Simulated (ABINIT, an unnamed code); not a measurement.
Planning a run of ABINIT 10.8.3 on K2LiGaF6 (Fm-3m). The input:

```
acell 3*1.0 Angstrom
rprim 
  -0.000000000000 4.054210000000 4.054210000000
  4.054210000000 -0.000000000000 4.054210000000
  4.054210000000 4.054210000000 -0.000000000000
ntypat 4
znucl 19 3 31 9
natom 10
typat 1 1 2 3 4 4 4 4 4 4
xred 
  0.750000000000 0.750000000000 0.750000000000
  0.250000000000 0.250000000000 0.250000000000
  0.500000000000 0.500000000000 0.500000000000
  0.000000000000 0.000000000000 0.000000000000
  0.761506000000 0.238494000000 0.238494000000
  0.238494000000 0.238494000000 0.761506000000
  0.238494000000 0.761506000000 0.761506000000
  0.238494000000 0.761506000000 0.238494000000
  0.761506000000 0.238494000000 0.761506000000
  0.761506000000 0.761506000000 0.238494000000
pp_dirpath "pseudos"
pseudos "K.upf, Li.upf, Ga.upf, F.upf"
ecut 45
iscf -2
irdden 1
kptopt 0
nkpt 26
kpt 
  0.00000000 0.00000000 0.00000000
  0.12500000 0.00000000 0.12500000
  0.25000000 0.00000000 0.25000000
  0.37500000 0.00000000 0.37500000
  0.50000000 0.00000000 0.50000000
  0.53125000 0.06250000 0.53125000
  0.56250000 0.12500000 0.56250000
  0.59375000 0.18750000 0.59375000
  0.62500000 0.25000000 0.62500000
  0.37500000 0.37500000 0.75000000
  0.28125000 0.28125000 0.56250000
  0.18750000 0.18750000 0.37500000
  0.09375000 0.09375000 0.18750000
  0.00000000 0.00000000 0.00000000
  0.12500000 0.12500000 0.12500000
  0.25000000 0.25000000 0.25000000
  0.37500000 0.37500000 0.37500000
  0.50000000 0.50000000 0.50000000
  0.50000000 0.43750000 0.56250000
  0.50000000 0.37500000 0.62500000
  0.50000000 0.31250000 0.68750000
  0.50000000 0.25000000 0.75000000
  0.50000000 0.18750000 0.68750000
  0.50000000 0.12500000 0.62500000
  0.50000000 0.06250000 0.56250000
  0.50000000 0.00000000 0.50000000
istwfk *1
nband 49
nbdbuf 2
tolwfr 1e-08
nstep 40
prtwf 0
prtvol 0
indata_prefix "in"
outdata_prefix "out"
tmpdata_prefix "tmp"
```

```sh
OMP_NUM_THREADS=1 mpirun -n 4 abinit run.abi > log
```

How long will it take on 4 MPI ranks of Intel Xeon Platinum 8375C at 2.90GHz (Ice Lake), shared host, and how much memory?

It took 3 min; on shared hardware allow 90 s to 6 min. Peak host memory was 0.7 GiB.

[Paths, hosts, dates, memory and timing lines, banners, echoed tables and standing remarks are left out of the program output.]

[Logs are printed without paths, hosts, clocks, repeated set-up lines and the standing remarks that a program may print on its own settings, such as how far it seeks lower states.]

[Runs of the session that timed out or met a known fault of the program may be left out.]

[Hosts, paths, dates, database ids (printed as entryN), source tags and the programs' standing remarks are cut or masked in the printed files.]

[G0W0 gaps are taken among the corrected bands and points alone; a level outside them can change the order at an edge.]

[Where the unnamed code stands beside ABINIT at settings called matched, ABINIT's density can come from a denser mesh and the files from another edition; pairs whose starting gaps differed by over 0.03 eV were left out, so agreement reads better than it is.]
